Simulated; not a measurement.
# Angle-resolved view of bilayer T-CdI2

Aim: the bands that angle-resolved photoemission would see on bilayer T-CdI2, and the vacuum level. Spin–orbit coupling is left out of the bands unless a step names it.

Calculated with an electronic-structure code; DFT, PBEsol, plane-wave PAW, default files, scalar-relativistic.

This is a report of a sequence of runs, with most program output left out.

## 1. Starting point

The cell holds 6 atoms: 4 I and 2 Cd. Cell: a = 4.244 Å, b = 4.244 Å, c = 25.278 Å, α = 90.0°, β = 90.0°, γ = 120.0°. It derives from CdI2. How the cell was made: sheets cut from a layered crystal; 2 sheets; fields of 0 to 0.4 V/Å follow. Regions: L1, 1 atom (1 I); L2, 1 atom (1 Cd); L3, 1 atom (1 I); rest, 3 atoms (2 I and 1 Cd). Vacuum lies along c.

## 2. Relaxing the atoms

The cut or typed positions aren't at rest, and spectra shift with geometry, so the relaxation comes first. A dispersion term is on, which sets the spacing of the sheets.

Input file input.yaml:

```yaml
crystal:
  lattice:
    - [4.244, 0.0, 0.0]
    - [-2.122, 3.675411814, 0.0]
    - [0.0, 0.0, 25.2775256]
  atoms:
    - { symbol: I, position: [0.333333333, 0.666666667, 0.703293743] }
    - { symbol: Cd, position: [0.0, 0.0, 0.635673881] }
    - { symbol: I, position: [0.666666667, 0.333333333, 0.568054019] }
    - { symbol: I, position: [0.333333333, 0.666666667, 0.431945981] }
    - { symbol: Cd, position: [0.0, 0.0, 0.364326119] }
    - { symbol: I, position: [0.666666667, 0.333333333, 0.296706257] }
kpoints:
  mp_grid: { grid: [6, 6, 1] }
scf:
  occupations: { method: fermi_dirac, width: 0.02 }
  n_extra_bands: 8
hamiltonian:
  xc: pbesol
  pseudopotentials: { kind: paw }
  dispersion: d3bj
output:
  forces: true
  write_potential: true
  volumetric_format: []
relax:
  f_tol: 0.03
  max_steps: 45
```

On the command line:

```
dft run input.yaml --threads 4 --pin off --max-ram 11264MiB --backend cpu --events-out ev --progress --plain --runs-dir out
```

Wall time 9.1 s (4 threads of Arm Neoverse V1, shared host); peak memory 0.9 GiB; 35 s of CPU time.

The steps of the relaxation:

```tsv
step	energy less that of the first step (eV)	largest force component (eV/Å)
1	0.0000	0.1494
2	-0.0315	0.0379
3	-0.0291	0.1105
4	-0.0338	0.0172
```

Relaxation step 3 was tried and not accepted.

Forces are held to the 12 operations that the run works with; a distortion that breaks them can't arise in this run.

The atoms that moved most (Å):

```tsv
atom	dx	dy	dz	length
I6	0.000	0.000	0.227	0.227
I1	0.000	0.000	-0.227	0.227
Cd5	0.000	0.000	0.198	0.198
Cd2	0.000	0.000	-0.198	0.198
I3	0.000	0.000	-0.166	0.166
I4	0.000	0.000	0.166	0.166
```

The relaxed structure:

```xyz
6
Lattice="4.2440 0.0000 0.0000 -2.1220 3.6754 0.0000 0.0000 0.0000 25.2775" Properties=species:S:1:pos:R:3
I     0.0000    2.4503   17.5504
Cd    0.0000    0.0000   15.8700
I     2.1220    1.2251   14.1932
I     0.0000    2.4503   11.0843
Cd    0.0000    0.0000    9.4075
I     2.1220    1.2251    7.7272
```

This step gave:

```
free energy                                                         : -46102.1840 eV
Fermi energy                                                        : 1.658 eV
symmetry operations                                                 : 12
gap on the k-mesh                                                   : 2.403 eV
ionisation potential, upper face                                    : 6.287 eV
upper vacuum level less the lowest empty level (Kohn–Sham affinity) : 3.885 eV
ionisation potential, lower face                                    : 6.287 eV
```

The relaxation ends 5.6 meV an atom lower, with a largest force component of 0.017 eV/Å.

## 3. Layer-resolved bands, DOS and potential

This is the main run. States are solved along the surface zone's path and weighed by where they lie along the normal, since photoemission sees the top layers.

Input file input.yaml:

```yaml
crystal:
  lattice:
    - [4.2440000002, 0.0, 0.0]
    - [-2.1220000001, 3.6754118138, 0.0]
    - [0.0, 0.0, 25.2775256]
  atoms:
    - { symbol: I, position: [0.3333333333, 0.6666666667, 0.6943067769] }
    - { symbol: Cd, position: [0.0, 0.0, 0.6278310515] }
    - { symbol: I, position: [0.6666666667, 0.3333333333, 0.5614941576] }
    - { symbol: I, position: [0.3333333333, 0.6666666667, 0.4385058424] }
    - { symbol: Cd, position: [0.0, 0.0, 0.3721689485] }
    - { symbol: I, position: [0.6666666667, 0.3333333333, 0.3056932231] }
kpoints:
  mp_grid: { grid: [6, 6, 1] }
scf:
  occupations: { method: fermi_dirac, width: 0.02 }
  n_extra_bands: 12
hamiltonian:
  xc: pbesol
  pseudopotentials: { kind: paw }
output:
  forces: true
  write_potential: true
  volumetric_format: []
  dos:
    projected: true
    de: 0.05
    e_range: [-30, 12]
    method: { smearing: { sigma: 0.12, scheme: gaussian } }
  eigenstates:
    kpoints:
      - [0.33333333, 0.33333333, 0.0]
      - [0.31666667, 0.31666667, 0.0]
      - [0.3, 0.3, 0.0]
      - [0.28333333, 0.28333333, 0.0]
      - [0.26666667, 0.26666667, 0.0]
      - [0.25, 0.25, 0.0]
      # [... 40 more points ...]
      - [0.36666667, 0.26666667, 0.0]
      - [0.35, 0.3, 0.0]
    e_range: [-8.0, 6.0]
    unfold:
      supercell_matrix: [[1, 0, 0], [0, 1, 0], [0, 0, 1]]
      layers:
        axis: 3
        edges: [0.14745, 0.405337, 0.405437, 0.594562, 0.594662, 0.85255]
```

The job ended after 18 s (4 threads; peak memory 1.2 GiB; 71 s of CPU time).

Numbers from this step:

```yaml
free_energy: -46100.5918 eV
zero_of_energy: valence-band maximum
share_of_occupied_states_in_no_projected_shell: 0.0097 of the occupied states in the window
```

A(k,E), total over k along the path and E. Zero: valence-band maximum.

Ten even steps from '0' (0.0 eV⁻¹) to '9' (9.6 eV⁻¹), each cell a mean:
```
223344334432223455544333344432
222234442246765332112222223322
000000124310000122222111121000
000000000121112211001122100000
000000000001210000000000000000
111112222211111221100000000011
111110000011111001122111122211
000000000000000000000112100000
000000000000000000000000000000
000000000000000000000000000000
000000000000000000000000000000
222222234679997544444333332222
322234444564346664322222233333
012333335321111234444444322110
333333331000000012221222234333
544332100000000000122111112345
000000111111111111111122211100
222222211111111111122222222222
000000000000000000000000000000
000000000000000000000000000000
000000000000000000000000000000
000000000000000000000000000000
```
Columns: k along the path (Å⁻¹) from 0 to 2.34; rows upwards: E (eV) from -6.49 to 6.79.

A(k,E), top over k along the path and E. Zero: valence-band maximum.

Values in eV⁻¹, 12 rows by 16 columns, each cell a mean:
```
1.02 0.98 1.17 1.21 1.14 1.36 1.63 1.53 1.40 1.33 1.17 1.16 1.15 1.21 1.17 1.04
0.18 0.28 0.32 0.50 0.93 0.75 0.22 0.43 0.78 0.57 0.53 0.52 0.52 0.52 0.27 0.16
0.11 0.08 0.08 0.15 0.23 0.29 0.52 0.42 0.22 0.17 0.07 0.06 0.06 0.05 0.05 0.10
0.49 0.52 0.52 0.47 0.41 0.48 0.54 0.51 0.45 0.47 0.55 0.51 0.45 0.54 0.55 0.49
0.03 0.03 0.03 0.03 0.03 0.04 0.06 0.05 0.03 0.04 0.05 0.11 0.18 0.08 0.04 0.03
0.05 0.05 0.06 0.08 0.10 0.13 0.18 0.15 0.12 0.10 0.08 0.07 0.07 0.06 0.05 0.05
0.80 0.77 0.85 1.15 1.34 1.88 1.99 1.98 1.64 1.16 1.01 1.00 0.99 0.98 0.90 0.82
0.59 0.85 1.05 1.06 1.08 0.51 0.33 0.37 0.77 1.13 1.03 0.99 1.00 0.98 0.78 0.59
1.22 0.99 0.70 0.36 0.14 0.21 0.24 0.23 0.17 0.26 0.53 0.53 0.45 0.54 0.90 1.20
0.56 0.56 0.56 0.54 0.49 0.41 0.37 0.39 0.45 0.52 0.56 0.60 0.67 0.64 0.58 0.56
0.04 0.04 0.03 0.02 0.02 0.02 0.02 0.02 0.02 0.02 0.03 0.05 0.06 0.06 0.05 0.04
0.01 0.01 0.01 0.01 0.01 0.01 0.01 0.01 0.01 0.01 0.01 0.01 0.01 0.01 0.01 0.01
```
Columns: k along the path (Å⁻¹) from 0 to 2.34; rows upwards: E (eV) from -6.49 to 6.79.

A(k,E), middle over k along the path and E. Zero: valence-band maximum.

Ten even steps from '0' (0.01 eV⁻¹) to '9' (3.84 eV⁻¹), each cell a mean:
```
112233212211111222232222223321
111122331123332111001122222221
000000013200000112222111121000
000000000121012210001122100000
000000000001210000000000000000
111111222111111111100000000011
111110000011111000111100112111
000000000000000000000111100000
000000000000000000000000000000
000000000000000000000000000000
000000000000100000000000000000
222333345678997544444433332222
222223444565456664322222223222
011233334321111333444433321100
333332331000000012221222234333
544333100000000000122111112345
001000111111011111101112211110
222222111111111111122222222222
000000000000000000000000000000
000000000000000000000000000000
000000000000000000000000000000
000000000000000000000000000000
```
Columns: k along the path (Å⁻¹) from 0 to 2.34; rows upwards: E (eV) from -6.49 to 6.79.

Peaks of A(k,E) at the labelled points: for each region the eleven nearest the zero at most, each over 6 % of that point's highest, and the highest may be left out; weight and spread sum the levels within three half widths or 0.3 eV, so near peaks share levels. Peaks of the spectral function, the first 40 of 93 rows:

```tsv
point	weight on	E (eV)	A (1/eV)	weight near the peak	rms spread of levels (eV)
K	total	-3.93	4.559	2	0.067
K	total	-3.85	4.571	2	0.067
K	total	-2.73	7.029	2	0
K	total	-2.31	10.2	3	0.008
K	total	-2.01	4.324	2	0.149
K	total	-0.93	6.638	2	0
K	total	-0.31	6.581	2	0
K	total	2.85	3.305	1	0
K	total	3.43	3.306	1	0
K	total	5.83	6.422	2	0
K	total	6.67	6.443	2	0
K	top	-3.83	1.541	0.661	0.067
K	top	-2.73	1.842	0.509	0
K	top	-2.31	3.427	1.024	0.008
K	top	-2.01	1.227	0.558	0.149
K	top	-0.93	2.305	0.699	0
K	top	-0.31	1.84	0.555	0
K	top	2.85	1.094	0.33	0
K	top	3.43	1.16	0.352	0
K	top	5.83	2.305	0.717	0
K	top	6.67	2.443	0.759	0
K	middle	-3.93	1.627	0.677	0.066
K	middle	-2.73	3.342	0.981	0
K	middle	-2.31	3.341	0.951	0.009
K	middle	-2.01	1.868	0.883	0.149
K	middle	-0.93	2.026	0.6	0
K	middle	-0.31	2.897	0.889	0
K	middle	2.85	1.116	0.339	0
K	middle	3.43	0.984	0.296	0
K	middle	5.83	1.805	0.563	0
K	middle	6.67	1.541	0.477	0
Γ	total	-3.71	3.311	1	0
Γ	total	-3.15	3.312	1	0
Γ	total	-1.29	3.494	1	0
Γ	total	-0.35	13.47	7	0.135
Γ	total	-0.11	11.48	7	0.141
Γ	total	2.65	3.319	1	0
Γ	total	3.33	3.366	1	0
Γ	total	4.33	6.064	2	0.026
Γ	total	6.05	12.42	6	0.106
```

The DOS has structure finer than the step of the table below, so its rows give means over 1 eV, whole bins alone (the curve runs from -14.0 to 6.99 eV). Peaks (eV: height): total -11.5: 20.7, -7.3: 56.9, -0.3: 12.2, 6.7: 10.7; I 5p -1.9: 6.94, -1.4: 7.28, -0.7: 9.86, -0.3: 11.8; Cd 4d -7.3: 55.5; I 5s -11.5: 19.7; Cd 5s -11.9: 0.395, -3.9: 2.64, 3.0: 2.56, 3.4: 2.41.

* holds the states left over by the projection beside any projected weight of its own. Table of DOS by E, zero at the valence-band maximum; means over each step; values in states/eV/cell:

```tsv
E (eV)	total	I 5p	Cd 4d	I 5s	Cd 5s	Cd 5p*
-13	3.1e-4	0	0	2.6e-4	5.1e-5	0
-12	4.81	0.0400	0.0916	4.43	0.233	0.00710
-11	3.19	0.0153	0.107	3.05	0.0198	0.00595
-10	0	0	0	0	0	0
-9	0	0	0	0	0	0
-8	3.85	0.103	3.72	0.0152	0.00165	0.00389
-7	16.2	0.261	15.7	0.171	0.00967	0.0113
-6	0	0	0	0	0	0
-5	0	0	0	0	0	0
-4	3.32	2.01	0.0452	0.119	1.12	0.0204
-3	2.92	2.55	0.0286	0.0678	0.205	0.0761
-2	5.39	5.08	0.0494	0.0222	0.0478	0.187
-1	7.24	6.92	0.113	0.0158	0.0246	0.172
0	5.13	4.95	0.126	0.00317	0.00962	0.0366
1	0	0	0	0	0	0
2	0.190	0.0658	3.2e-4	0.00252	0.104	0.0179
3	3.56	1.33	0.00343	0.0695	1.79	0.368
4	0.354	0.0947	1.8e-4	0.00944	0.125	0.125
5	1.98	0.0537	2.2e-4	0.00596	0.0513	1.86
6	7.06	0.166	0.00120	0.00643	0.0577	6.82
```

This run's widths, added to any smearing of the DOS itself: Gaussian 0.1 eV, Lorentzian 0.2 eV plus 0.03 an eV of depth. Table of intensity by binding energy, zero at the valence-band maximum; values in % of the maximum within 13 eV:

```tsv
binding energy (eV)	21.2 eV	100 eV	1486.7 eV	2984.3 eV	5950 eV
-1.0	2.60	0.218	0.448	0.801	1.63
-0.5	6.36	0.410	0.984	1.84	3.80
0.0	57.3	2.86	8.17	15.8	33.2
0.5	88.5	4.41	12.4	24.1	50.8
1.0	72.5	3.67	9.83	19.1	40.3
1.5	68.6	3.25	9.35	18.4	39.1
2.0	60.2	2.93	8.34	16.4	34.8
2.5	39.3	2.09	5.68	11.0	23.4
3.0	31.9	2.01	4.90	9.52	20.4
3.5	27.2	3.05	5.26	10.4	23.6
4.0	24.2	2.97	4.95	9.58	21.6
4.5	4.37	1.09	1.42	2.18	4.16
5.0	2.17	1.19	1.32	1.65	2.52
5.5	1.75	1.74	1.82	2.04	2.62
6.0	2.05	3.12	3.17	3.34	3.82
6.5	3.84	7.59	7.62	7.78	8.23
7.0	16.8	37.5	37.5	37.7	38.3
7.5	38.9	86.0	86.1	86.1	86.1
8.0	7.04	15.1	15.1	15.3	15.8
8.5	2.28	4.76	4.74	4.97	5.69
9.0	1.17	2.46	2.42	2.72	3.73
9.5	0.739	1.71	1.63	2.09	3.60
10.0	0.521	1.61	1.45	2.22	4.80
10.5	-	2.27	1.90	3.53	9.04
11.0	-	6.17	4.86	10.3	28.9
11.5	-	19.8	15.5	34.1	97.7
12.0	-	8.74	7.18	15.9	45.7
12.5	-	2.63	2.19	4.70	13.2
13.0	-	1.14	0.961	1.94	5.26
13.5	-	0.670	0.574	1.10	2.88
14.0	-	-	-	-	-
```

Maxima picked by a test of local sharpness, so broad peaks and shoulders can be missing; peaks within 0.45 eV of a curve's cut are left out. Valence peaks, by row:

```tsv
photon energy (eV)	binding energy (eV)	height (% of the maximum within 13 eV)	main shell	its share (%)
21.2	7.389	44.71	Cd 4d	88.31
21.2	3.789	32.6	I 5p	98.94
21.2	1.889	63.93	I 5p	99.48
21.2	1.389	71.22	I 5p	99.52
21.2	0.6895	95.2	I 5p	99.5
21.2	0.2895	100	I 5p	99.52
100	11.49	19.97	I 5s	93.22
100	7.389	100	Cd 4d	99.12
100	0.6895	4.8	I 5p	80.22
100	0.2895	4.938	I 5p	77.74
1487	11.54	15.62	I 5s	91.2
1487	7.389	100	Cd 4d	98.79
1487	3.789	6.453	I 5p	65.83
1487	1.389	9.639	I 5p	94.5
1487	0.6895	13.09	I 5p	92.66
1487	0.2895	14.15	I 5p	92.22
2984	11.54	34.55	I 5s	95.35
2984	7.389	100	Cd 4d	97.42
2984	3.789	12.73	I 5p	67.19
2984	1.389	18.95	I 5p	96.37
2984	0.6895	25.39	I 5p	95.74
2984	0.2895	27.44	I 5p	95.74
5950	11.54	98.91	I 5s	97.68
5950	7.389	100	Cd 4d	93.51
5950	3.789	29.11	I 5p	63.1
5950	1.389	40.29	I 5p	97.12
5950	0.6895	53.5	I 5p	97.29
5950	0.2895	57.78	I 5p	97.6
```

From the valence-band maximum. The planar mean, electrostatic potential by z:

```tsv
z (Å)	planar mean, electrostatic potential (eV)
0	6.29
1	6.29
2	6.29
3	6.29
4	6.29
5	6.27
6	5.98
7	1.22
8	-0.606
9	-1.80
10	-1.47
11	-0.0967
12	2.73
13	4.59
14	0.0324
15	-1.46
16	-2.47
17	-1.33
18	0.0165
19	5.57
20	6.25
21	6.29
22	6.29
23	6.29
24	6.29
25	6.29
```

Sums over each group's atoms; left-over states aren't shared out by site. Site centres, by row:

```tsv
group	element	shell	occupied states	centre of occupied part (eV)	centre up to the window's top (eV)
layer 1	I	5s	1.973	-11.22	-11.04
layer 1	I	5p	5.485	-1.605	-1.201
layer 2	Cd	5s	0.8369	-4.876	-0.3158
layer 2	Cd	4d	9.991	-7.308	-7.304
layer 3	I	5s	1.974	-11.25	-11.08
layer 3	I	5p	5.479	-1.689	-1.286
other layers	I	5s	3.947	-11.24	-11.06
other layers	I	5p	10.96	-1.647	-1.244
other layers	Cd	5s	0.8369	-4.876	-0.3158
other layers	Cd	4d	9.991	-7.308	-7.304
```

The broadened DOS, unweighted empty DOS by E, zero at the valence-band maximum; read off at these points:

```tsv
E (eV)	broadened DOS, unweighted empty DOS (states/eV/cell)
-0.96	0
-0.66	0
-0.46	0
-0.16	0
0.04	0
0.34	0
0.54	0
0.84	0
1.04	0
1.34	0
1.54	2.5e-4
1.84	0.0163
2.04	0.113
2.34	0.734
2.54	1.57
2.84	3.26
3.04	4.05
3.14	4.13
3.34	3.59
3.54	2.23
3.84	0.429
4.04	0.148
4.34	0.229
4.54	0.422
4.84	1.88
5.04	2.87
5.34	2.82
5.54	3.80
5.84	6.29
6.04	7.26
6.34	8.64
```

The spectra weight each projected shell by its atomic cross section (Dirac–Hartree–Slater) and angular factor, for linear light with the analyser at 0° from the polarisation. Broadening, on top of any smearing of the DOS itself: a Gaussian of 0.1 eV and a Lorentzian of 0.2 eV plus 0.03 times the binding energy (full widths), Fermi edge at 300 K. Each atom is damped by exp[−depth/(λ cos θ)], θ = 60° from the normal, λ from the universal curve. Curves are cut 10 eV under the photon energy, above any shell that the free atom's threshold puts out of reach, or at the lower edge of the window: 10.4 eV at 21.2 eV, 14 eV at 100 eV, 14 eV at 1486.7 eV, 14 eV at 2984.3 eV and 14 eV at 5950 eV. A star in tables and legends marks shells that hold the states left over by the projection (1.0 % of the filled ones), a stand-in for orbitals that the files don't project on. Dipole terms alone, which is rough above 3 keV; no background, satellites or final-state effects.

How the area divides among the shells (%):

```tsv
shell	21.2 eV	100 eV	1486.7 eV	2984.3 eV	5950 eV
I 5s	0.0	18.0	12.1	19.9	32.6
I 5p	88.1	8.5	24.3	34.6	41.3
Cd 5s	0.0	1.4	1.0	1.6	2.5
Cd 4d	11.7	72.1	62.5	43.7	23.4
```

Regions along c: top from 15.0 to 21.6 Å, middle from 10.2 to 15.0 Å.

States with weight above 0.08 nearest the zero at K of the zone, within the window kept, -4.1 to 6.8 eV (levels that the program groups as degenerate share a row):

```tsv
E (eV)	weight, total	weight, top	weight, middle
-3.95	1.00	0.31	0.39
-3.82	1.00	0.35	0.29
-2.73	2.00	0.51	0.98
-2.32	2.00	0.73	0.53
-2.30	1.00	0.29	0.42
-2.00	1.00	0.27	0.47
-0.93	2.00	0.70	0.60
-0.31	2.00	0.56	0.89
2.85	1.00	0.33	0.34
3.43	1.00	0.35	0.30
```

States with weight above 0.08 nearest the zero at Γ of the zone, within the window kept, -4.1 to 6.8 eV (levels that the program groups as degenerate share a row):

```tsv
E (eV)	weight, total	weight, top	weight, middle
-3.71	1.00	0.30	0.39
-3.16	1.00	0.39	0.22
-1.29	1.00	0.33	0.33
-0.49	2.00	0.32	1.35
-0.35	2.00	0.64	0.72
-0.35	1.00	0.30	0.39
-0.14	2.00	0.79	0.41
-0.02	2.00	0.49	1.02
2.66	1.00	0.34	0.33
3.33	1.00	0.37	0.26
```

States with weight above 0.08 nearest the zero at M of the zone, within the window kept, -4.1 to 6.8 eV (levels that the program groups as degenerate share a row):

```tsv
E (eV)	weight, total	weight, top	weight, middle
-1.92	1.00	0.30	0.40
-1.61	1.00	0.24	0.51
-1.42	1.00	0.33	0.35
-1.35	1.00	0.35	0.30
-0.60	1.00	0.30	0.40
-0.41	1.00	0.33	0.34
-0.40	1.00	0.32	0.36
-0.13	1.00	0.25	0.49
2.40	1.00	0.34	0.32
2.58	1.00	0.36	0.28
```

The largest force component on a free atom is 0.065 eV/Å. The relaxation held a dispersion term that this run leaves out, so the two needn't agree; the term doesn't enter the levels.

## 4. Field of 0.05 V/Å

A field of 0.05 V/Å is put across the sheets, as a gate would, with the atoms held; the dipole correction keeps the images out.

input.yaml, the sections that differ from step 3:

```yaml
kpoints:
  mp_grid: { grid: [6, 6, 1] }
  band_path:
    path:
      - [0.3333333333333, 0.3333333333333, 0.0]
      - [0.0, 0.0, 0.0]
      - [0.5, 0.0, 0.0]
      - [0.3333333333333, 0.3333333333333, 0.0]
    npoints: 16
output:
  forces: true
  write_potential: true
  volumetric_format: []
  fatbands: true
efield:
  axis: 3
  dipole_correction: true
  amplitude: 0.05
# crystal, scf, hamiltonian: as in step 3
```

Wall time 42 s (4 threads); peak memory 1.2 GiB.

Numbers from this step:

```yaml
free_energy: -46100.5929 eV
symmetry_operations: 6
gap_on_the_k_mesh: 2.394 eV
gap_on_the_path: 2.391 eV
least_direct_gap_on_the_path: 2.525 eV
valence_top_on_path: 0.0032 eV
dipole_of_the_cell_along_the_normal: 0.046 e*A
```

The electronic bands at the labelled points (eV, zero at the valence-band maximum; v1 is the highest filled band, c1 the lowest empty one):

```tsv
point	v4	v3	v2	v1	c1	c2
K	-0.94	-0.93	-0.32	-0.31	2.85	3.42
halfway	-0.71	-0.60	-0.43	-0.05	3.31	3.40
Γ	-0.14	-0.14	-0.02	-0.02	2.65	3.33
halfway	-0.79	-0.25	-0.16	-0.03	3.02	3.42
M	-0.61	-0.41	-0.41	-0.13	2.39	2.58
halfway	-0.77	-0.76	-0.41	-0.25	2.83	3.00
K	-0.94	-0.93	-0.32	-0.31	2.85	3.42
```

Side by side:

```tsv
quantity	this run	base run	difference
gap on the k-mesh (eV)	2.3938	2.4029	-0.00907
```

On this path the gap is indirect, 2.39 eV, with the valence top between Γ and M and the conduction bottom at M. The least direct gap is 2.53 eV.

## 5. Field of 0.1 V/Å

A field of 0.1 V/Å is put across the sheets, as a gate would, with the atoms held; the dipole correction keeps the images out.

input.yaml: that of step 4 with these lines changed.

```diff
@@ -35,2 +35,2 @@
   dipole_correction: true
-  amplitude: 0.05
+  amplitude: 0.1
```

It took 44 s on 4 threads; peak memory 1.2 GiB; 2.8 min of CPU time.

This step gave:

```
free energy                         : -46100.5964 eV
Fermi energy                        : 1.659 eV
gap on the k-mesh                   : 2.369 eV
gap on the path                     : 2.364 eV
least direct gap on the path        : 2.504 eV
valence top on path                 : 0.0046 eV
dipole of the cell along the normal : 0.092 e*A
```

Electronic bands along the path, in eV, zero at the valence-band maximum; v1 is the highest filled band, c1 the lowest empty one:

```tsv
point	v4	v3	v2	v1	c1	c2
K	-0.96	-0.94	-0.34	-0.32	2.83	3.42
halfway	-0.71	-0.61	-0.43	-0.06	3.27	3.40
Γ	-0.17	-0.17	-0.02	-0.02	2.63	3.32
halfway	-0.80	-0.28	-0.17	-0.03	3.00	3.41
M	-0.63	-0.43	-0.41	-0.14	2.37	2.58
halfway	-0.79	-0.77	-0.42	-0.26	2.81	3.00
K	-0.96	-0.94	-0.34	-0.32	2.83	3.42
```

The two runs compared:

```tsv
quantity	this run	base run	difference
gap on the k-mesh (eV)	2.3689	2.4029	-0.0340
```

The two runs differ clearly in the gap on the k-mesh: 2.37 eV against 2.40 eV.

[end of part 1 of 2]

[Logs are printed without paths, hosts, clocks, repeated set-up lines and the standing remarks that a program may print on its own settings, such as how far it seeks lower states.]

[Hosts, paths, dates, database ids (printed as entryN), source tags and the programs' standing remarks are cut or masked in the printed files.]

[Maps of the electrostatic potential energy from the program leave out the sawtooth potential of an applied field or a dipole correction, so their vacuum need not be flat; work functions include it.]
